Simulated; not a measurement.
# Angle-resolved view of the (210) face of CsCl-type CaCd (slab Ca6Cd5), part 2 of 3

Aim: the bands that angle-resolved photoemission would see on the (210) face of CsCl-type CaCd (slab Ca6Cd5), and the vacuum level.

DFT, PBEsol, plane-wave PAW, default files, scalar-relativistic (the session's first sound run).

So far, work function, upper face (eV): step 3 (relaxing the atoms) 2.87.

## 4. Bands by layer (continued)

Simulated valence spectra by photon energy, shown to 13 eV, since a deeper line would dwarf them at some energies; the 100 % can be that line's tail at the edge; this run's widths, added to any smearing of the DOS itself: Gaussian 0.45 eV, Lorentzian 0.2 eV. Table of intensity by binding energy, zero at the Fermi level; values in % of the maximum within 13 eV:

```
binding energy (eV)  21.2 eV  100 eV  600 eV  1486.7 eV  5950 eV
                 -1    0.410   0.448  0.0462     0.0484   0.0966
                  0     10.8    11.1   0.345      0.359     1.14
                  1     7.94    9.13   0.513      0.616     2.03
                  2     2.06    2.82   0.324      0.431     1.58
                  3     1.23    2.20   0.469      0.718     3.38
                  4    0.829    2.07   0.597      0.892     3.98
                  5    0.530    1.25   0.473      0.629     2.22
                  6    0.525   0.721   0.507      0.558     1.05
                  7     1.25    1.25    1.25       1.27     1.32
                  8     22.9    20.1    23.6       24.3     24.7
                  9     29.9    32.7    29.2       28.3     27.9
                 10     1.34    1.42    1.33       1.32     1.32
                 11    0.453   0.513   0.454      0.450    0.454
                 12        -   0.295   0.233      0.230    0.234
```

Maxima picked by a test of local sharpness, so broad peaks and shoulders can be missing; peaks within 0.45 eV of a curve's cut are left out. Valence peaks, by row:

```
photon energy (eV)  binding energy (eV)  height (% of the maximum within 13 eV)  main shell  its share (%)
              21.2                 8.55                                     100       Cd 4d          99.67
              21.2                 0.35                                   18.39      Ca 3d*          94.54
               100                23.05                                   225.8       Ca 3p          99.98
               100                 8.55                                     100       Cd 4d          99.58
               100                  0.4                                   19.21      Ca 3d*          90.89
               600                22.95                                   26.38       Ca 3p          99.88
               600                 8.55                                     100       Cd 4d          99.97
              1487                22.55                                   19.22       Ca 3p          99.77
              1487                  8.5                                     100       Cd 4d          99.96
              5950                 22.5                                   19.51       Ca 3p          99.45
              5950                  8.5                                     100       Cd 4d          99.84
              5950                  3.6                                   4.434       Cd 5s           91.3
```

The planar mean, electrostatic potential oscillates, so the rows of the table below give means over windows of 1 Å about each position, cut where the curve ends. Its maxima inside the range that stand out by 2 % of the span (Å: eV): 7.3: -4.16, 9.1: -3.54, 10.8: -3.36, 12.4: -3.54, 14.2: -4.16. Its minima: 7.0: -4.34, 8.2: -5.43, 9.9: -4.51, 11.7: -4.51, 13.3: -5.43, 14.5: -4.34.

From the Fermi level. Table of planar mean, electrostatic potential by z; means over each step:

```
z (Å)  planar mean, electrostatic potential (eV)
    0                                       2.88
    1                                       2.88
    2                                       2.88
    3                                       2.87
    4                                       2.80
    5                                       2.38
    6                                    -0.0855
    7                                      -3.99
    8                                      -5.00
    9                                      -3.95
   10                                      -4.24
   11                                      -3.78
   12                                      -4.06
   13                                      -4.70
   14                                      -4.50
   15                                      -2.60
   16                                       1.61
   17                                       2.67
   18                                       2.85
   19                                       2.87
   20                                       2.88
   21                                       2.88
```

Recipe: projected DOS times atomic cross section and asymmetry factor (unpolarised light, 54.7° from the beam), occupied states only, Fermi edge at 300 K, a Lorentzian width of 0.2 eV growing by 0 eV per eV of binding energy, and a resolution of 0.45 eV. Each atom is damped by exp[−depth/(λ cos θ)], θ = 75° from the normal, λ from the universal curve. Curves are cut 10 eV under the photon energy, above any shell that the free atom's threshold puts out of reach, or at the lower edge of the window: 11.2 eV at 21.2 eV, 25.1 eV at 100 eV, 25.1 eV at 600 eV, 25.1 eV at 1486.7 eV and 25.1 eV at 5950 eV. A star in tables and legends marks shells that hold the states left over by the projection (5.8 % of the filled ones), a stand-in for orbitals that the files don't project on. Matrix elements of the solid and inelastic losses aren't modelled, nor non-dipole terms, which matter above 3 keV.

How the area divides among the shells (%):

```
 shell  21.2 eV  100 eV  600 eV  1486.7 eV  5950 eV
 Ca 4s      1.2     1.2     0.5        0.7      2.1
 Ca 3p      0.0    67.5    30.2       24.4     21.9
 Cd 5s      0.1     0.9     0.9        1.7      9.0
 Cd 4d     76.9    23.7    68.0       72.9     66.3
Ca 3d*     21.1     6.6     0.2        0.1      0.0
```

Regions along c: top from 12.2 to 18.8 Å, middle from 9.3 to 12.2 Å. The top region's edge passes close to a layer, so the weights are only a guide.

States with weight above 0.08 nearest the zero at X of the zone, within the window kept, -6.0 to 2.6 eV (levels that the program groups as degenerate share a row):

```
E (eV)  weight, total  weight, top  weight, middle
 -0.70           1.00         0.15            0.69
 -0.67           1.00         0.36            0.27
 -0.48           1.00         0.41            0.18
 -0.44           1.00         0.34            0.32
 -0.21           1.00         0.35            0.30
  0.18           1.00         0.32            0.37
  0.38           1.00         0.45            0.11
  0.44           1.00         0.40            0.20
  0.76           1.00         0.46            0.07
  1.34           1.00         0.35            0.29
```

States with weight above 0.08 nearest the zero at Γ of the zone, within the window kept, -6.0 to 2.6 eV (levels that the program groups as degenerate share a row):

```
E (eV)  weight, total  weight, top  weight, middle
 -1.38           1.00         0.34            0.31
 -1.03           1.00         0.41            0.17
 -0.57           1.00         0.39            0.22
  0.17           1.00         0.41            0.17
  0.62           1.00         0.38            0.23
  0.66           1.00         0.36            0.28
  1.06           1.00         0.39            0.19
  1.21           1.00         0.46            0.08
  1.31           1.00         0.43            0.14
  1.33           1.00         0.27            0.47
```

States with weight above 0.08 nearest the zero at Y of the zone, within the window kept, -6.0 to 2.6 eV (levels that the program groups as degenerate share a row):

```
E (eV)  weight, total  weight, top  weight, middle
 -1.25           1.00         0.37            0.26
 -0.83           1.00         0.25            0.50
 -0.53           1.00         0.37            0.26
 -0.32           1.00         0.37            0.26
 -0.09           1.00         0.41            0.17
  0.07           1.00         0.43            0.14
  0.45           1.00         0.42            0.15
  0.83           1.00         0.46            0.07
  0.96           1.00         0.37            0.27
  1.06           1.00         0.39            0.21
```

States with weight above 0.08 nearest the zero at S of the zone, within the window kept, -6.0 to 2.6 eV (levels that the program groups as degenerate share a row):

```
E (eV)  weight, total  weight, top  weight, middle
 -1.11           1.00         0.39            0.23
 -0.92           1.00         0.45            0.10
 -0.54           1.00         0.28            0.44
 -0.51           1.00         0.28            0.45
 -0.24           1.00         0.34            0.32
  0.08           1.00         0.41            0.18
  0.13           1.00         0.36            0.28
  0.76           1.00         0.46            0.07
  1.04           1.00         0.38            0.24
  1.04           1.00         0.39            0.23
```

The largest force component on a free atom is 0.011 eV/Å, so the atoms are at rest for these settings too. At the Fermi level the DOS is 7.04 states/eV a cell.

## 5. With spin–orbit coupling

This step: DFT, PBEsol, plane-wave PAW, default files, with spin-orbit coupling.

Spin–orbit coupling splits and shifts levels of heavy atoms, so the bands are solved again with spinors.

The input, input.yaml:

```yaml
crystal:
  lattice:
    - [3.80926031, 0.0, 0.0]
    - [0.0, 8.5177649972, 0.0]
    - [0.0, 0.0, 21.5177649972]
  atoms:
    - { symbol: Ca, position: [1.0, 0.2990869804, 0.6896718628] }
    - { symbol: Cd, position: [0.5, 0.0097838688, 0.6494781951] }
    - { symbol: Ca, position: [1.0, 0.7077336244, 0.6176199323] }
    - { symbol: Cd, position: [0.5, 0.408760851, 0.579169607] }
    - { symbol: Ca, position: [1.0, 0.108760851, 0.539584804] }
    - { symbol: Cd, position: [0.5, 0.808760851, 0.5] }
    - { symbol: Ca, position: [1.0, 0.508760851, 0.460415196] }
    - { symbol: Cd, position: [0.5, 0.208760851, 0.420830393] }
    - { symbol: Ca, position: [1.0, 0.9097880776, 0.3823800677] }
    - { symbol: Cd, position: [0.5, 0.6077378332, 0.3505218049] }
    - { symbol: Ca, position: [1.0, 0.3184347216, 0.3103281372] }
kpoints:
  mp_grid: { grid: [10, 6, 1] }
  band_path:
    path:
      - [0.5, 0.0, 0.0]
      - [0.0, 0.0, 0.0]
      - [0.0, 0.5, 0.0]
      - [0.5, 0.5, 0.0]
      - [0.5, 0.0, 0.0]
    npoints: 15
scf:
  occupations: { method: fermi_dirac, width: 0.05 }
  n_extra_bands: 40
hamiltonian:
  xc: pbesol
  pseudopotentials: { kind: paw_fr }
output:
  forces: true
  write_potential: true
  volumetric_format: []
  fatbands: true
magnetization:
  noncollinear: true
  spin_orbit: true
```

Command:

```console
$ dft run input.yaml --threads 4 --pin off --max-ram 14336MiB --backend cpu --events-out ev --progress --plain --runs-dir out
```

The job ended after 32 min (4 threads of Arm Neoverse V1, shared host; peak memory 11 GiB; 2.1 h of CPU time).

Numbers from this step:

```
free energy               : -51697.1052 eV
energy at zero smearing   : -51697.0766 eV
smearing term TS          : 0.05726 eV
work function, upper face : 2.876 eV
work function, lower face : 2.876 eV
```

Electronic bands along the path, in eV, zero at the Fermi level; # counts the bands kept:

```
          point    #21    #22    #23    #24    #25    #26   #27   #28
              X  -0.41  -0.41  -0.21  -0.21   0.17   0.17  0.38  0.38
0.47 of the way  -0.16  -0.16   0.35   0.35   0.38   0.38  0.71  0.71
              Γ   0.17   0.17   0.62   0.62   0.65   0.65  1.06  1.06
0.53 of the way   0.14   0.14   0.34   0.34   0.58   0.58  0.81  0.81
              Y  -0.09  -0.09   0.07   0.07   0.45   0.45  0.83  0.83
0.53 of the way   0.07   0.07   0.15   0.15   0.34   0.34  0.38  0.38
              S  -0.47  -0.47  -0.23  -0.23   0.08   0.08  0.13  0.13
0.53 of the way  -0.30  -0.30  -0.24  -0.24  -0.12  -0.12  0.37  0.37
              X  -0.41  -0.41  -0.21  -0.21   0.17   0.17  0.38  0.38
```

The two runs compared:

```
                      quantity  this run  base run  difference
work function, upper face (eV)    2.8757    2.8768    -0.00110
work function, lower face (eV)    2.8757    2.8768    -0.00110
```

Of the bands kept, 6 cross the Fermi level on this path (spinor bands, one electron each).

## 6. With LDA

This step: DFT, LDA, plane-wave PAW, default files, scalar-relativistic.

The run is repeated with LDA on the same cell, to see how much the levels hang on the functional.

Changes to input.yaml since step 5:

```diff
@@ -19,16 +19,8 @@
   mp_grid: { grid: [10, 6, 1] }
-  band_path:
-    path:
-      - [0.5, 0.0, 0.0]
-      - [0.0, 0.0, 0.0]
-      - [0.0, 0.5, 0.0]
-      - [0.5, 0.5, 0.0]
-      - [0.5, 0.0, 0.0]
-    npoints: 15
 scf:
   occupations: { method: fermi_dirac, width: 0.05 }
-  n_extra_bands: 40
+  n_extra_bands: 20
 hamiltonian:
-  xc: pbesol
-  pseudopotentials: { kind: paw_fr }
+  xc: lda
+  pseudopotentials: { kind: paw }
 output:
@@ -37,5 +29,18 @@
   volumetric_format: []
-  fatbands: true
-magnetization:
-  noncollinear: true
-  spin_orbit: true
+  eigenstates:
+    kpoints:
+      - [0.5, 0.0, 0.0]
+      - [0.45833333, 0.0, 0.0]
+      - [0.41666667, 0.0, 0.0]
+      - [0.375, 0.0, 0.0]
+      - [0.33333333, 0.0, 0.0]
+      - [0.29166667, 0.0, 0.0]
+      # [... 28 more points ...]
+      - [0.5, 0.16666667, 0.0]
+      - [0.5, 0.08333333, 0.0]
+    e_range: [-8.0, 4.0]
+    unfold:
+      supercell_matrix: [[1, 0, 0], [0, 1, 0], [0, 0, 1]]
+      layers:
+        axis: 3
+        edges: [0.124435, 0.430727, 0.430827, 0.569172, 0.569272, 0.875564]
```

Run time: 77 s. Hardware: 4 threads; peak memory 2.2 GiB; 5.1 min of CPU time.

This step gave:

```
free energy               : -51226.1143 eV
energy at zero smearing   : -51226.0860 eV
smearing term TS          : 0.05665 eV
Fermi energy              : 2.350 eV
work function, upper face : 3.023 eV
work function, lower face : 3.023 eV
```

A(k,E), total over k along the path and E. Zero: Fermi level.

Ten even steps from '_' (0.0 eV⁻¹) to '@' (12.0 eV⁻¹), each cell a mean:
```
##########%%######################%%@@@@@@%%######@@@@##**++====++****####
++**++******####%%%%%%######%%%%##****++++++####**++++**##%%%%%%%%##**++++
####**++++++++++**##%%########****++******##++====****####**++++****######
::::::------++********####****++++++++++****%%**==::::::==++======--::--::
--::::::--++++====------------------------::::++++++----::::::::::--------
--====++++----::............::----::::::--::----++======::----::::::::----
==++**==--++--::......____......::==----==--------##**++====--==++++++++==
----::==--::..::::............::::..::::::::::::::__::====----::::::------
..........::::........::::::::..__..........______..__..--..::::--::......
____..______....::................____________....______::==----....______
--::______________..........................________....________....::----
------::______________________________________......______..........::----
........==--::__________________..............________..::::..::::--::....
..__....__..::====--::::::::::..________________..::::..----::::::........
__....__....______..::::::::........____....::::::..::::__________________
______....__......__________........::::......__::--..____________________
__________....____..................______::::--..________________________
______________....______________....::::::________________________________
____________________............__________________________________________
__________________________________________________________________________
__________________________________________________________________________
__________________________________________________________________________
```
Columns: k along the path (Å⁻¹) from 0 to 2.39 (not evenly spaced); rows upwards: E (eV) from -7.7 to 2.76.

(Continued in part 3 of 3.)

[Logs are printed without paths, hosts, clocks, repeated set-up lines and the standing remarks that a program may print on its own settings, such as how far it seeks lower states.]

[Hosts, paths, dates, database ids (printed as entryN), source tags and the programs' standing remarks are cut or masked in the printed files.]

[Maps of the electrostatic potential energy from the program leave out the sawtooth potential of an applied field or a dipole correction, so their vacuum need not be flat; work functions include it.]
